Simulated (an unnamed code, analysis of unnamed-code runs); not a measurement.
# A hop of K in K2TiF6 (P-3m1), charge −1, part 4 of 4

How high is the barrier when K changes place in K2TiF6 (P-3m1)? The case: V_K hop (4.3 Å), charge −1, in a cell of 54 host atoms with 1 K taken out.

unnamed code; plane-wave PAW DFT, PBEsol; nudged elastic band between two relaxed defect structures at fixed charge in a uniform background.

So far, barrier forward (eV): step 4 (nudged elastic band, charge −1, PBEsol) 1.27; step 6 (barrier from single points, PBEsol, denser k-mesh) 1.27; step 8 (barrier from single points, r2SCAN) 1.52; step 10 (barrier from single points, HSE06) 1.49.

### Step 11. Single point at the top of the path, PBEsol (continued)

Level of this step: plane-wave PAW DFT, PBEsol; single point of a defect supercell on a structure of the PBEsol path (unnamed code).

Löwdin populations of the atoms near the centre, and their excess over far atoms of the same element, which can also hold differences between inequivalent host sites (the log counts sites from 0):

| atom | distance from the centre (Å) | electrons | excess |
| --- | --- | --- | --- |
| K2 | 0.01 | 8.140 | -0.045 |
| F52 | 2.39 | 7.525 | 0.036 |
| F49 | 2.39 | 7.525 | 0.036 |
| F15 | 2.39 | 7.525 | 0.036 |
| F11 | 2.39 | 7.525 | 0.035 |
| Ti35 | 3.24 | 10.477 | 0.007 |
| Ti34 | 3.24 | 10.477 | 0.007 |
| F18 | 3.49 | 7.526 | 0.037 |

Valence density in the ac plane at fractional y = 0.500, through the centre, with atoms of K and F within 0.45 Å of it. It is the smooth field of the valence electrons, not physical close to the nuclei.

Values in units of 1e0 e/Å³, 13 rows by 16 columns, each cell a mean:
```
0.0 0.5 3.7 2.1 0.2 0.1 0.1 0.0 0.0 0.3 2.1 1.8 0.2 0.1 0.1 0.0
0.0 0.8 7.1 3.9 0.2 0.1 0.1 0.1 0.0 0.5 6.1 5.0 0.4 0.1 0.1 0.0
0.0 0.1 0.5 0.3 0.1 0.0 0.0 0.0 0.0 0.1 0.6 0.5 0.1 0.0 0.0 0.0
0.0 0.0 0.0 0.1 0.4 0.3 0.0 0.0 0.0 0.0 0.0 0.0 0.1 0.2 0.2 0.0
0.0 0.0 0.1 0.6 4.6 2.7 0.2 0.1 0.1 0.0 0.0 0.0 0.4 3.9 3.0 0.2
0.0 0.0 0.1 0.4 2.1 1.2 0.3 1.6 2.1 0.5 0.0 0.0 0.4 3.6 2.7 0.2
0.0 0.3 0.6 0.3 0.1 0.1 0.5 3.1 3.8 1.1 0.2 0.3 0.2 0.2 0.2 0.0
0.1 2.0 6.6 1.3 0.1 0.0 0.1 0.9 1.2 0.3 1.1 4.3 1.3 0.1 0.0 0.0
0.1 0.8 2.4 0.6 0.0 0.0 0.0 0.0 0.0 0.1 0.9 3.4 1.0 0.1 0.0 0.0
0.0 0.1 0.1 0.0 0.0 0.1 0.0 0.0 0.0 0.0 0.1 0.2 0.1 0.1 0.0 0.0
0.0 0.1 0.0 0.1 0.8 2.2 0.5 0.0 0.0 0.0 0.0 0.1 0.5 1.7 0.6 0.1
0.0 0.0 0.1 0.2 2.6 7.9 1.5 0.1 0.0 0.1 0.1 0.1 2.0 9.3 2.6 0.1
0.0 0.1 0.1 0.2 0.5 1.0 0.3 0.0 0.0 0.1 0.1 0.1 0.5 1.7 0.6 0.1
```
Columns run along a (9.9 Å), rows up along c (9.3 Å). Atoms in or near the plane, at fractional coordinates: K at (0.50, 0.50), F at (0.69, 0.38), F at (0.15, 0.40), F at (0.83, 0.11), F at (0.34, 0.12), F at (0.66, 0.89), F at (0.17, 0.90), F at (0.85, 0.61), F at (0.31, 0.62).

ELF in the ac plane at fractional y = 0.500, through the centre, with atoms of K and F within 0.45 Å of it. It is the smooth field of the valence electrons, not physical close to the nuclei.

Values, 13 rows by 16 columns, each cell a mean:
```
0.06 0.56 0.75 0.68 0.21 0.04 0.02 0.01 0.02 0.39 0.73 0.67 0.23 0.07 0.03 0.01
0.07 0.66 0.71 0.76 0.34 0.02 0.02 0.02 0.03 0.58 0.75 0.75 0.44 0.02 0.02 0.01
0.02 0.25 0.51 0.39 0.08 0.01 0.01 0.01 0.01 0.29 0.62 0.57 0.16 0.01 0.02 0.01
0.01 0.01 0.02 0.16 0.48 0.44 0.11 0.01 0.00 0.01 0.05 0.04 0.12 0.34 0.29 0.07
0.01 0.01 0.04 0.55 0.78 0.79 0.28 0.17 0.28 0.06 0.01 0.05 0.53 0.78 0.78 0.38
0.01 0.02 0.04 0.37 0.73 0.63 0.25 0.78 0.84 0.56 0.04 0.05 0.45 0.76 0.77 0.38
0.06 0.41 0.53 0.25 0.16 0.11 0.47 0.81 0.74 0.67 0.15 0.36 0.19 0.26 0.28 0.06
0.21 0.77 0.75 0.70 0.16 0.01 0.21 0.72 0.76 0.27 0.58 0.78 0.68 0.12 0.01 0.01
0.12 0.64 0.76 0.58 0.10 0.01 0.01 0.07 0.09 0.11 0.67 0.79 0.66 0.10 0.01 0.01
0.01 0.08 0.15 0.07 0.09 0.18 0.09 0.01 0.00 0.02 0.16 0.28 0.13 0.07 0.04 0.01
0.01 0.02 0.02 0.11 0.63 0.76 0.59 0.09 0.01 0.02 0.01 0.06 0.47 0.71 0.57 0.11
0.01 0.02 0.02 0.22 0.75 0.70 0.74 0.14 0.02 0.02 0.02 0.16 0.73 0.65 0.77 0.25
0.01 0.07 0.21 0.15 0.37 0.60 0.36 0.04 0.01 0.03 0.11 0.12 0.39 0.68 0.54 0.11
```
Columns run along a (9.9 Å), rows up along c (9.3 Å). Atoms in or near the plane, at fractional coordinates: K at (0.50, 0.50), F at (0.69, 0.38), F at (0.15, 0.40), F at (0.83, 0.11), F at (0.34, 0.12), F at (0.66, 0.89), F at (0.17, 0.90), F at (0.85, 0.61), F at (0.31, 0.62).

Electrostatic potential energy in the ac plane at fractional y = 0.500, through the centre, with atoms of K and F within 0.45 Å of it. With pseudopotentials it is smooth inside the atoms' cores, unlike the true potential.

Ten even steps from '0' (-37 eV) to '9' (10 eV), each cell a mean:
```
9998668999999999998899999999
9993005999999999971159999999
9992004999999999940028999999
9997338999999999972269999999
9999999999999999999899999999
9999999999999999999999999999
9999999999999999999999999999
9999999646999999999999976899
9999997102899888999999710389
9999998313887656899999700289
9999999878984102689999954699
9999999999972000489999999999
9997689999973001589999999999
9971049999986334788436999999
9960039999998878996003999999
9984379999999999997215999999
9999999999999999999889999999
9999999999999999999999999999
9999999999999999999999999999
9999999964799999999999867999
9999999710189999999998301699
9999999710189999999998100599
9999999964799999999999524899
9999999999999999999999999999
```
Columns run along a (9.9 Å; values clipped at the 3rd and 97th percentile), rows up along c (9.3 Å). Atoms in or near the plane, at fractional coordinates: K at (0.50, 0.50), F at (0.69, 0.38), F at (0.15, 0.40), F at (0.83, 0.11), F at (0.34, 0.12), F at (0.66, 0.89), F at (0.17, 0.90), F at (0.85, 0.61), F at (0.31, 0.62).

The distance between the highest filled and the lowest empty level goes from 5.01 eV at the start to 4.81 eV at the top.

### Step 12. Summary of results

```json
{
  "barrier forward": "1.27 eV",
  "barrier backward": "1.27 eV",
  "end less start": "0.00 eV",
  "hop length": "4.21 Å",
  "band iterations, as the log counts them": "6",
  "barrier from single points, PBEsol, denser k-mesh": "1.27 eV",
  "barrier from single points, r2SCAN": "1.52 eV",
  "barrier from single points, HSE06": "1.49 eV"
}
```

What this shows: The top of the band lies 1.27 eV above the start and 1.27 eV above the end, which are alike in energy and neighbours. With an assumed prefactor of 1e13 per second it gives one hop a second along this one path at about 490 K; whether such hops link up through the crystal wasn't checked. At the top K2 stands 2.39 Å from its nearest F, 0.43 Å closer than at the start. Across functionals on this path (PBEsol 1.270, r2SCAN 1.519 and HSE06 1.491 eV) the forward values spread by 0.248 eV. The order of the top as a saddle was not checked for all atoms, so a bent path could be lower. No image-charge correction is applied; it largely cancels along a path if the charge stays localised alike. Keep in mind: one k-point off the zone centre stands for the whole zone.

Measured cost of this study's runs, whether or not they are used above (unnamed code), on shared hosts:

| run | level | formula | atoms | charge | k-mesh | cutoff | hardware | runs | wall time |
| --- | --- | --- | --- | --- | --- | --- | --- | --- | --- |
| relaxation of atoms | PBEsol | K11Ti6F36 | 53 | -1 | 1×1×1 | 420 eV | 4 threads of Arm Neoverse V2 | 2 | 31 to 39 s each |
| nudged elastic band | PBEsol | K11Ti6F36 | 53 | -1 | 1×1×1 | 420 eV | 4 threads of Arm Neoverse V2 | 1 | 7 min |
| SCF | PBEsol | K11Ti6F36 | 53 | -1 | 2×2×2 | 420 eV | 4 threads of Arm Neoverse V2 | 3 | 35 to 39 s each |
| SCF | r2SCAN | K11Ti6F36 | 53 | -1 | 1×1×1 | 500 eV | 4 threads of Arm Neoverse V2 | 3 | 16 to 17 s each |
| SCF | HSE06 | K11Ti6F36 | 53 | -1 | 1×1×1 | 420 eV | 4 threads of Arm Neoverse V2 | 3 | 3 to 3.1 min each |
| SCF | PBEsol | K11Ti6F36 | 53 | -1 | 1×1×1 | 420 eV | 4 threads of Arm Neoverse V2 | 1 | 15 s |
| phonons of some atoms | PBEsol | K11Ti6F36 | 53 | -1 | 1×1×1 | 420 eV | 4 threads of Arm Neoverse V2 | 2 | 70 s each |
| relaxation of atoms | PBEsol, spin-polarised | K11Ti6F36 | 53 | 0 | 1×1×1 | 420 eV | 4 threads of Arm Neoverse V2 | 2 | 2.9 to 4 min each |
| cell relaxation | PBEsol | K2TiF6 | 9 | 0 | 6×6×6 | 420 eV | 8 threads of AMD EPYC 7R43 (Zen 3) | 1 | 18 s |

[Logs are printed without paths, hosts, clocks, repeated set-up lines and the standing remarks that a program may print on its own settings, such as how far it seeks lower states.]

[Hosts, paths, dates, database ids (printed as entryN), source tags and the programs' standing remarks are cut or masked in the printed files.]
